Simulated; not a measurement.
# Collinear magnetic orders of CoSb2O6

Wanted: the moments of CoSb2O6 and the energy of each order that was tried.

Calculated with an electronic-structure code; PBEsol with U = 3.5 eV on Co d; plane-wave spin-polarised DFT, collinear, default PAW files, self-consistent single point.

## 1. Set-up

It takes space group P4_2/mnm (No. 136, tetragonal). Conventional cell: a = 4.649 Å, b = 4.649 Å, c = 9.276 Å, α = 90.00°, β = 90.00°, γ = 90.00°. Nearest to Co lie 6 O at 2.03 to 2.07 Å. Sb has 6 O at 1.98 to 1.99 Å nearest. O has 2 Sb at 1.99 Å and 1 Co at 2.07 Å nearest. Nearest to O lie 2 Sb at 1.98 Å and 1 Co at 2.03 Å. Farther neighbours and most contacts between anions are not listed.

## 2. Start 1: ferro ++

A self-consistent run from these starting moments shows which magnetic state they lead to.

All moments start parallel, the simplest order.

input.yaml

```yaml
crystal:
  lattice:
    - [4.6495, 0.0, 0.0]
    - [0.0, 4.6495, 0.0]
    - [0.0, 0.0, 9.2763]
  atoms:
    - { symbol: Co, position: [0.0, 0.0, 0.0], spin: 3.0 }
    - { symbol: Co, position: [0.5, 0.5, 0.5], spin: 3.0 }
    - { symbol: Sb, position: [0.0, 0.0, 0.3358] }
    - { symbol: Sb, position: [0.5, 0.5, 0.8358] }
    - { symbol: Sb, position: [0.5, 0.5, 0.1642] }
    - { symbol: Sb, position: [0.0, 0.0, 0.6642] }
    - { symbol: O, position: [0.3026, 0.3026, 0.3264] }
    - { symbol: O, position: [0.1974, 0.8026, 0.8264] }
    - { symbol: O, position: [0.6974, 0.6974, 0.3264] }
    - { symbol: O, position: [0.8026, 0.1974, 0.8264] }
    - { symbol: O, position: [0.8026, 0.1974, 0.1736] }
    - { symbol: O, position: [0.6974, 0.6974, 0.6736] }
    - { symbol: O, position: [0.1974, 0.8026, 0.1736] }
    - { symbol: O, position: [0.3026, 0.3026, 0.6736] }
    - { symbol: O, position: [0.3082, 0.3082, 0.0] }
    - { symbol: O, position: [0.1918, 0.8082, 0.5] }
    - { symbol: O, position: [0.6918, 0.6918, 0.0] }
    - { symbol: O, position: [0.8082, 0.1918, 0.5] }
magnetization:
  spin_polarized: true
kpoints:
  mp_grid: { grid: [6, 6, 4] }
hamiltonian:
  xc: pbesol
  hubbard:
    sites: [{ species: Co, l: d, u_eff: 3.5 }]
    projectors: ortho-atomic
scf:
  occupations: { method: fermi_dirac, width: 0.05 }
checkpoint:
  write: ground.run
  compress: false
  write_wavefunctions: false
  write_every: 100000
```

Started as:

```sh
$ dft run input.yaml --threads 32 --pin off --max-ram 92160MiB --backend cuda --events-out ev --progress --plain --runs-dir out --max-vram 78GiB
```

Numbers of over 12 decimals in the logs are rounded to 6 here.

Log:

```text
Engine: dft, aarch64-unknown-linux-gnu
Pseudopotentials: kind: paw
Pseudopotential: Co, paw, valence charge 17, recommended cutoff 420 eV (normal), Co.paw
Pseudopotential: Sb, paw, valence charge 15, recommended cutoff 420 eV (normal), Sb.paw
Pseudopotential: O, paw, valence charge 6, recommended cutoff 420 eV (normal), O.paw
Functional definition: PBEsol
  exchange = pbesol_x
  correlation = pbesol_c
[...]
Crystal: 18 atoms, lattice volume = 200.534 Å³
Basis set: ecut = 420 eV, 3903 PW (Γ)
Bands: 104, of which v1, the nominal top of the filled ones, is band 83 counted from 1 (82 counted from 0)
Symmetry: 16 space group operations
Space group: P42/mnm (ITA 136), of the structure as read, at distance tolerance 5.9e-5 Å
Magnetic group: BNS 136.495 (UNI 1155), of the structure as read, at distance tolerance 5.9e-5 Å
k-points: 30 of 144
Non-local potential: Co, projectors of the file, l = 0: 3, l = 1: 2, l = 2: 3, l = 3: 1
Non-local potential: Sb, projectors of the file, l = 0: 2, l = 1: 2, l = 2: 2, l = 3: 2
Non-local potential: O, projectors of the file, l = 0: 2, l = 1: 2, l = 2: 1
PAW form: soft (Blöchl's): semilocal exchange-correlation on the pseudo side does not see the compensation charge
PAW frozen core: Co, regenerated for the run's functional, and the local potential with it (the file was generated under x = pbe(κ = 0.804, μ = 0.219515), c = pbe(β = 0.066725))
PAW frozen core: Sb, regenerated for the run's functional, and the local potential with it (the file was generated under x = pbe(κ = 0.804, μ = 0.219515), c = pbe(β = 0.066725))
PAW frozen core: O, regenerated for the run's functional, and the local potential with it (the file was generated under x = pbe(κ = 0.804, μ = 0.219515), c = pbe(β = 0.066725))
PAW one-centre angular grid: Co, 590 points (default); XC on 64 Gauss nodes
PAW one-centre angular grid: Sb, 590 points (default); XC on 64 Gauss nodes
PAW one-centre angular grid: O, 110 points (default); XC on 64 Gauss nodes
Initial density: superposition of atomic densities (chi_scale 0.1, normalization cell, long waves kept (reshape's long-wave potential 0.03 eV rms))
Starting moments: Σ|m| = 6 μB on 2 of 18 sites
Initial wavefunctions: pseudopotential atomic-orbital guess
[...]
Functional: x = pbesol(κ = 0.804, μ = 0.123457), c = pbesol(β = 0.046)
SCF iter   1: F=—  HF=-42552.834232 eV  |F-HF|=—  |Δ(HF+E_count)|=         —  Δρ=2.51e-1 (↑5.78e-2 ↓2.51e-1)  dr2=1.74e2  dr2_m=1.87e1  M=2.822 μB ∫|m|=2.861 μB  β_m=0.30  ethr=3.10e-3  ⟨swp⟩=5.1  Hψ=23259  notcnv=0  defer=184
preconditioner: auto → Kerker (q_TF=auto, 2.644 Å⁻¹)  [metal: Δε(μ)=0.014 eV  Ē_g=19.893 eV  σ=0.050 eV  W_gap=0.07  n_scr=54 (ndim 8)  ℏωp=32.1 eV  f_vac=0.000  D(μ)=13.31/eV (n_scr^D=150)]
spin=Collinear: Kerker preconditioning applied to the charge; magnetization (m = ρ↑ − ρ↓) channel mixes plain (no charge-response kernel on spin).
SCF iter   2: F=—  HF=-42539.462703 eV  |F-HF|=—  |Δ(HF+E_count)|=    1.34e1  Δρ=7.76e-2 (↑4.32e-2 ↓7.76e-2)  dr2=1.20e1  dr2_m=1.83e0  M=6.028 μB ∫|m|=6.060 μB  β_m=1.00  ethr=3.10e-3  ⟨swp⟩=3.5  Hψ=14038  notcnv=0  defer=840
[...]
SCF iter   7: F=—  HF=-42538.935667 eV  |F-HF|=—  |Δ(HF+E_count)|=   1.92e-1  Δρ=1.93e-3 (↑1.82e-3 ↓1.93e-3)  dr2=1.17e-2  dr2_m=2.58e-4  M=6.001 μB ∫|m|=6.091 μB  β_m=0.30  ethr=1.43e-4  ⟨swp⟩=2.0  Hψ=11700  notcnv=0  defer=831
Mixer restart at iter 7: flushing history
spin-set hold released at iteration 7 (site moments contracting): the magnetisation degrees of freedom join the quasi-Newton model from the next iteration; the mixer history was flushed
SCF iter   8: F=—  HF=-42539.070322 eV  |F-HF|=—  |Δ(HF+E_count)|=   1.35e-1  Δρ=1.79e-3 (↑1.32e-3 ↓1.79e-3)  dr2=1.19e-2  dr2_m=4.16e-4  M=6.001 μB ∫|m|=6.089 μB  β_m=0.65  ethr=7.06e-6  ⟨swp⟩=2.1  Hψ=11467  notcnv=0  defer=831
[...]
SCF iter  16: F=-42539.225811 eV  HF=-42539.225811 eV  |F-HF|=2.92e-8  |Δ(HF+E_count)|=   3.25e-8  Δρ=1.92e-6 (↑1.72e-6 ↓1.92e-6)  dr2=4.53e-8  dr2_m=7.65e-10  M=6.000 μB ∫|m|=6.076 μB  ethr=6.02e-11  ⟨swp⟩=2.3  Hψ=11578  notcnv=0
SCF 1 converged in 16 iterations: F = -42539.225811 eV  dr2 = 4.53e-8
  greatest PAW one-centre occupation: 1.004 electrons in one spin orbital (limit 2), on the Co atom at site 0 (counted from 0), in its partial waves of l = 1
concurrent solve slots: 22 of 32 are kept, ahead of what memory takes: no pass of the eigensolver takes more rounds on 22
[...]
Symmetry: 8 space group operations
k-points: 33 of 144
[...]
Starting moments: Σ|m| = 6 μB on 2 of 18 sites; this step starts from the density that it was given
[...]
iter 1 solved again at ethr=2.74e-11 eV; its pass at ethr=6.02e-7 eV (dr2=4.55e-8 eV) is discarded
SCF iter   1: F=—  HF=-42539.225811 eV  |F-HF|=—  |Δ(HF+E_count)|=         —  Δρ=1.94e-6 (↑1.74e-6 ↓1.94e-6)  dr2=4.53e-8  dr2_m=7.52e-10  M=6.000 μB ∫|m|=6.076 μB  ethr=2.74e-11  ⟨swp⟩=1.0  Hψ=31513  notcnv=0
preconditioner: auto → Resta (q_TF=auto, 2.644 Å⁻¹)  ε∞=3.6  [insulator: Δε(μ)=0.726 eV  Ē_g=19.943 eV  σ=0.050 eV  W_gap=1.00  n_scr=54 (ndim 8)  ℏωp=32.1 eV  f_vac=0.030  D(μ)=0.00/eV (n_scr^D=0)  ε∞_Penn≈3.6]
spin=Collinear: Resta preconditioning applied to the charge; magnetization (m = ρ↑ − ρ↓) channel mixes plain (no charge-response kernel on spin).
SCF iter   2: F=—  HF=-42539.219458 eV  |F-HF|=—  |Δ(HF+E_count)|=   6.35e-3  Δρ=4.12e-4 (↑2.19e-4 ↓4.12e-4)  dr2=3.34e-4  dr2_m=3.33e-5  M=6.000 μB ∫|m|=6.075 μB  ethr=6.02e-7  ⟨swp⟩=1.0  Hψ=26431  notcnv=0
SCF iter   3: F=—  HF=-42539.225805 eV  |F-HF|=—  |Δ(HF+E_count)|=   6.35e-3  Δρ=6.05e-5 (↑1.84e-5 ↓6.05e-5)  dr2=6.24e-6  dr2_m=1.76e-6  M=6.000 μB ∫|m|=6.076 μB  ethr=6.02e-7  ⟨swp⟩=1.0  Hψ=14045  notcnv=0
SCF iter   4: F=-42539.225811 eV  HF=-42539.225811 eV  |F-HF|=3.13e-8  |Δ(HF+E_count)|=   5.53e-6  Δρ=2.16e-6 (↑1.90e-6 ↓2.16e-6)  dr2=3.82e-8  dr2_m=8.84e-10  M=6.000 μB ∫|m|=6.076 μB  ethr=6.02e-11  ⟨swp⟩=2.0  Hψ=18238  notcnv=0
SCF 2 converged in 4 iterations: F = -42539.225811 eV  dr2 = 3.82e-8
  greatest PAW one-centre occupation: 1.004 electrons in one spin orbital (limit 2), on the Co atom at site 1 (counted from 0), in its partial waves of l = 1
an SCF along what the orbitals of the run's state read of its open shells (or to have them read: on a GPU, or by another smearing), with 8 of the crystal's symmetry operations given up (33 k-points in place of 30), reached no lower state that the run goes on to. This is no proof of a minimum
SCF converged after 16 iterations
Magnetization: 6.0000 μB (86.0000 up, 80.0000 down)
Absolute magnetization: 6.0728 μB (∫|ρ↑−ρ↓|, with the PAW one-centre terms)
Spin contamination: 0.0141 ħ² per cell (⟨S²⟩ above its minimum at these occupations)
Per-site moments (μB) at R_I (Å): [(2.545766, 0.835945), (2.545766, 0.835945), (0.00335567, 0.815725), (0.00335567, 0.815725), (0.00335567, 0.815725), (0.00335567, 0.815725), (0.038878, 0.819685), (0.038878, 0.819685), (0.038878, 0.819685), (0.038878, 0.819685), (0.038878, 0.819685), (0.038878, 0.819685), (0.038878, 0.819685), (0.038878, 0.819685), (0.040882, 0.815725), (0.040882 [...]
Free energy (F): -42539.225811 eV
Harris-Foulkes:  -42539.225811 eV  (|F-HF|=2.92e-8)
Internal energy: -42539.225782 eV  (E = F + TS)
E sigma→0 (E₀):  -42539.225797 eV
Entropy (-TS):   -0.000029 eV (-0.002 meV/atom)
Fermi energy:    10.729968 eV
--- Per-component energies (eV) ---
  E_band       = -1284.031984
  E_kinetic    = 3833.015675
  E_local      = -16946.006781  (includes V_loc(G=0)·N_el)
  E_nonlocal   = 3009.784090
  E_hartree    = 7099.728281
  E_xc         = -1730.029695
  E_vxc        = -1906.358663  (∫ρ·V_xc dr)
  E_hubbard    = 1.288836  (on-site DFT+U / exact-exchange correction)
  E_vhub       = -22.931729  (the Hubbard potential's part of the band-sum identity)
  E_paw        = -22838.885188  (= ΣΔE_a)
  E_vpaw       = -3451.013282  (= ΣTr[D̂ρ^β])
  E_aug_tail   = 0.029536  (compensation charges beyond the density's cutoff)
  E_ewald      = -14970.278258
  E_core_change = 2.127721  (= ΣΔE_core)
  E_smearing   = -0.000029  (= −TS)
  E_closure    = -0.000000  (closes the sum)
  Σ components = -42539.225811   (vs F -42539.225811, Δ=0.00e0)
Occupation matrices written to <dir>
```

It took 5.5 s on 1 × NVIDIA GB200 with 32 threads of Arm Neoverse V2, shared host; peak memory 2.6 GiB; 50 s of CPU time.

The column dr2 measures how far the density is from self-consistency, as an energy; F and HF (Harris–Foulkes) agree once it is small.

Site moment by atom:

| atom | site moment (μB) |
| --- | --- |
| Co1 | 2.55 |
| Co2 | 2.55 |
| Sb3 | 0.00 |
| Sb4 | 0.00 |
| Sb5 | 0.00 |
| Sb6 | 0.00 |
| O7 | 0.04 |
| O8 | 0.04 |
| O9 | 0.04 |
| O10 | 0.04 |
| O11 | 0.04 |
| O12 | 0.04 |
| O13 | 0.04 |
| O14 | 0.04 |
| O15 | 0.04 |
| O16 | 0.04 |
| O17 | 0.04 |
| O18 | 0.04 |

The run ends ferromagnetic, with moments up to 2.55 μB.

## 3. Run 2 (antiferro q=(1/2,1/2,0) +−+−)

Wavevectors q are in fractions of the reciprocal vectors of the first cell as typed.

Now an order with opposed moments, at the same cutoff and smearing.

The shells start from the occupation matrices of the lowest run so far, in the hope that the orders share one orbital state.

The cell is doubled to 36 atoms to hold this order.

input.yaml

```yaml
crystal:
  lattice:
    - [9.299, 0.0, 0.0]
    - [4.6495, 4.6495, 0.0]
    - [0.0, 0.0, 9.2763]
  atoms:
    - { symbol: Co, position: [0.0, 0.0, 0.0], spin: 3.0 }
    - { symbol: Co, position: [0.5, 0.0, 0.0], spin: -3.0 }
    - { symbol: Co, position: [0.0, 0.5, 0.5], spin: 3.0 }
    - { symbol: Co, position: [0.5, 0.5, 0.5], spin: -3.0 }
    - { symbol: Sb, position: [0.0, 0.0, 0.3358] }
    - { symbol: Sb, position: [0.5, 0.0, 0.3358] }
    - { symbol: Sb, position: [0.0, 0.5, 0.8358] }
    - { symbol: Sb, position: [0.5, 0.5, 0.8358] }
    - { symbol: Sb, position: [0.0, 0.5, 0.1642] }
    - { symbol: Sb, position: [0.5, 0.5, 0.1642] }
    - { symbol: Sb, position: [0.0, 0.0, 0.6642] }
    - { symbol: Sb, position: [0.5, 0.0, 0.6642] }
    - { symbol: O, position: [0.0, 0.3026, 0.3264] }
    - { symbol: O, position: [0.5, 0.3026, 0.3264] }
    - { symbol: O, position: [0.6974, 0.8026, 0.8264] }
    - { symbol: O, position: [0.1974, 0.8026, 0.8264] }
    - { symbol: O, position: [0.0, 0.6974, 0.3264] }
    - { symbol: O, position: [0.5, 0.6974, 0.3264] }
    - { symbol: O, position: [0.3026, 0.1974, 0.8264] }
    - { symbol: O, position: [0.8026, 0.1974, 0.8264] }
    - { symbol: O, position: [0.3026, 0.1974, 0.1736] }
    - { symbol: O, position: [0.8026, 0.1974, 0.1736] }
    - { symbol: O, position: [0.0, 0.6974, 0.6736] }
    - { symbol: O, position: [0.5, 0.6974, 0.6736] }
    - { symbol: O, position: [0.6974, 0.8026, 0.1736] }
    - { symbol: O, position: [0.1974, 0.8026, 0.1736] }
    - { symbol: O, position: [0.0, 0.3026, 0.6736] }
    - { symbol: O, position: [0.5, 0.3026, 0.6736] }
    - { symbol: O, position: [0.0, 0.3082, 0.0] }
    - { symbol: O, position: [0.5, 0.3082, 0.0] }
    - { symbol: O, position: [0.6918, 0.8082, 0.5] }
    - { symbol: O, position: [0.1918, 0.8082, 0.5] }
    - { symbol: O, position: [0.0, 0.6918, 0.0] }
    - { symbol: O, position: [0.5, 0.6918, 0.0] }
    - { symbol: O, position: [0.3082, 0.1918, 0.5] }
    - { symbol: O, position: [0.8082, 0.1918, 0.5] }
magnetization:
  spin_polarized: true
kpoints:
  mp_grid: { grid: [3, 6, 4] }
hamiltonian:
  xc: pbesol
  hubbard:
    occupation_matrices:
      a0_more:
        matrix:
          - [0.9903, 0.0, 0.0, 0.0, 0.0011]
          - [0.0, 0.9938, 0.0012, 0.0, 0.0]
          - [0.0, 0.0012, 0.9938, 0.0, 0.0]
          - [0.0, 0.0, 0.0, 0.998, 0.0]
          - [0.0011, 0.0, 0.0, 0.0, 0.9911]
      a0_less:
        matrix:
          - [0.5449, 0.0, 0.0, 0.0, 0.414]
          - [0.0, 0.5685, 0.4191, 0.0, 0.0]
          - [0.0, 0.4191, 0.5685, 0.0, 0.0]
          - [0.0, 0.0, 0.0, 0.0519, 0.0]
          - [0.414, 0.0, 0.0, 0.0, 0.5869]
      a1_more:
        matrix:
          - [0.9903, 0.0, 0.0, 0.0, -0.0011]
          - [0.0, 0.9938, -0.0012, 0.0, 0.0]
          - [0.0, -0.0012, 0.9938, 0.0, 0.0]
          - [0.0, 0.0, 0.0, 0.998, 0.0]
          - [-0.0011, 0.0, 0.0, 0.0, 0.9911]
      a1_less:
        matrix:
          - [0.5449, 0.0, 0.0, 0.0, -0.414]
          - [0.0, 0.5685, -0.4191, 0.0, 0.0]
          - [0.0, -0.4191, 0.5685, 0.0, 0.0]
          - [0.0, 0.0, 0.0, 0.0519, 0.0]
          - [-0.414, 0.0, 0.0, 0.0, 0.5869]
    sites:
      - { site: 0, l: d, u_eff: 3.5, starting_ns: [{ spin: up, occupation_matrix: a0_more }, { spin: down, occupation_matrix: a0_less }] }
      - { site: 1, l: d, u_eff: 3.5, starting_ns: [{ spin: up, occupation_matrix: a0_less }, { spin: down, occupation_matrix: a0_more }] }
      - { site: 2, l: d, u_eff: 3.5, starting_ns: [{ spin: up, occupation_matrix: a1_more }, { spin: down, occupation_matrix: a1_less }] }
      - { site: 3, l: d, u_eff: 3.5, starting_ns: [{ spin: up, occupation_matrix: a1_less }, { spin: down, occupation_matrix: a1_more }] }
    projectors: ortho-atomic
scf:
  occupations: { method: fermi_dirac, width: 0.05 }
  lower_state_search: "off"
checkpoint:
  write: ground.run
  compress: false
  write_wavefunctions: false
  write_every: 100000
```

Log:

```text
[...]
Crystal: 36 atoms, lattice volume = 401.067 Å³
Basis set: ecut = 420 eV, 7763 PW (Γ)
Bands: 208, of which v1, the nominal top of the filled ones, is band 166 counted from 1 (165 counted from 0)
Symmetry: 8 space group operations
[...]
k-points: 24 of 72
[...]
Starting moments: Σ|m| = 12 μB on 4 of 36 sites
Starting magnetic order: antiferromagnet; a translation exchanges its spin sublattices: spin-degenerate at every k-point
[...]
the translation (0.5, 0, 0) carries every atom to within crystal.symmetry.tolerance of an atom of its element with the starting moment reversed, but both spin channels are solved: the dense algebra is the device's
SCF iter   1: F=—  HF=-85103.902632 eV  |F-HF|=—  |Δ(HF+E_count)|=         —  Δρ=1.61e-1 (↑1.61e-1 ↓1.61e-1)  dr2=2.84e2  dr2_m=2.70e1  M=0.000 μB ∫|m|=7.117 μB  β_m=0.30  ethr=3.10e-3  ⟨swp⟩=5.0  Hψ=37657  notcnv=0  defer=361
[...]
SCF iter   9: F=—  HF=-85078.444503 eV  |F-HF|=—  |Δ(HF+E_count)|=   1.15e-3  Δρ=2.47e-4 (↑2.47e-4 ↓2.47e-4)  dr2=4.47e-4  dr2_m=5.03e-5  M=-0.000 μB ∫|m|=12.032 μB  β_m=0.87  ethr=3.40e-7  ⟨swp⟩=2.2  Hψ=17690  notcnv=0  defer=1702
[...]
SCF iter  13: F=—  HF=-85078.448678 eV  |F-HF|=—  |Δ(HF+E_count)|=   4.83e-7  Δρ=5.83e-6 (↑5.83e-6 ↓5.81e-6)  dr2=3.73e-7  dr2_m=5.77e-9  M=-0.000 μB ∫|m|=12.032 μB  β_m=0.93  ethr=2.53e-10  ⟨swp⟩=2.5  Hψ=16277  notcnv=0  defer=1702
[...]
SCF iter  15: F=-85078.448678 eV  HF=-85078.448678 eV  |F-HF|=2.04e-9  |Δ(HF+E_count)|=   8.22e-8  Δρ=6.42e-7 (↑6.42e-7 ↓6.41e-7)  dr2=6.33e-9  dr2_m=4.20e-11  M=-0.000 μB ∫|m|=12.032 μB  ethr=3.01e-11  ⟨swp⟩=2.0  Hψ=26378  notcnv=0
SCF 1 converged in 15 iterations: F = -85078.448678 eV  dr2 = 6.33e-9
[...]
SCF converged after 15 iterations
Magnetization: -0.0000 μB (166.0000 up, 166.0000 down)
Absolute magnetization: 12.0305 μB (∫|ρ↑−ρ↓|, with the PAW one-centre terms)
[...]
Per-site moments (μB) at R_I (Å): [(2.544918, 0.835945), (-2.544918, 0.835945), (2.545099, 0.835945), (-2.545099, 0.835945), (-7.357211898727096e-5, 0.815725), (7.357653658889809e-5, 0.815725), (-0.000946967, 0.815725), (0.000946969, 0.815725), (-0.000946967, 0.815725), (0.000946969, 0.815725), (-7.35721189868853e-5, 0.815725), (7.357653658860982e-5, 0.815725), (0.027445, 0.819685), (-0.027445, 0.819685), (-0.036337, 0.819685), (0.0363366 [...]
Free energy (F): -85078.448678 eV
[...]
Internal energy: -85078.448598 eV  (E = F + TS)
E sigma→0 (E₀):  -85078.448638 eV
Entropy (-TS):   -0.000080 eV (-0.002 meV/atom)
Fermi energy:    10.763490 eV
[...]
--- Specified on-site occupations, and those of the state reported ---
  electrons in the specified blocks: 29.1508 specified, 29.1533 found
  site 3 (l=d) ↑: largest change of an orbital's occupation 0.0010; electrons 2.3207 specified, 2.3208 found; spectral distance 0.0006
  site 2 (l=d) ↓: largest change of an orbital's occupation 0.0010; electrons 2.3207 specified, 2.3208 found; spectral distance 0.0006
[...]
Occupation matrices written to <dir>
```

The job ended after 3.3 s (1 × NVIDIA GB200 with 32 threads; peak memory 1.8 GiB; 39 s of CPU time).

Site moment by element, in μB:

| element | atoms | mean | spread (r.m.s.) | least | largest |
| --- | --- | --- | --- | --- | --- |
| Co | 4 | 0.00 | 2.55 | -2.55 | 2.55 |
| Sb | 8 | 0.00 | 0.00 | 0.00 | 0.00 |
| O | 24 | 0.00 | 0.03 | -0.04 | 0.04 |

The atoms farthest from the mean of their element:

| atom | x, y, z (Å) | site moment (μB) |
| --- | --- | --- |
| Co4 | 6.97, 2.32, 4.64 | -2.55 |
| Co3 | 2.32, 2.32, 4.64 | 2.55 |
| Co2 | 4.65, 0.00, 0.00 | -2.54 |
| Co1 | 0.00, 0.00, 0.00 | 2.54 |
| O31 | 10.19, 3.76, 4.64 | 0.04 |
| O32 | 5.54, 3.76, 4.64 | -0.04 |
| O35 | 3.76, 0.89, 4.64 | 0.04 |
| O36 | 8.41, 0.89, 4.64 | -0.04 |

The run ends antiferromagnetic, with moments up to 2.55 μB, 0.0818 meV an atom above the first run in free energy.

[end of part 1 of 3]

[Logs and program files are shortened in this print: banners, set-up blocks, solver, clock and traceback lines can be left out without a mark of their own.]

[Logs are printed without paths, hosts, clocks, repeated set-up lines and the standing remarks that a program may print on its own settings, such as how far it seeks lower states.]

[Hosts, paths, dates, database ids (printed as entryN), source tags and the programs' standing remarks are cut or masked in the printed files.]

[Where a cell is said to come from a database of computed structures, the database is the Materials Project.]
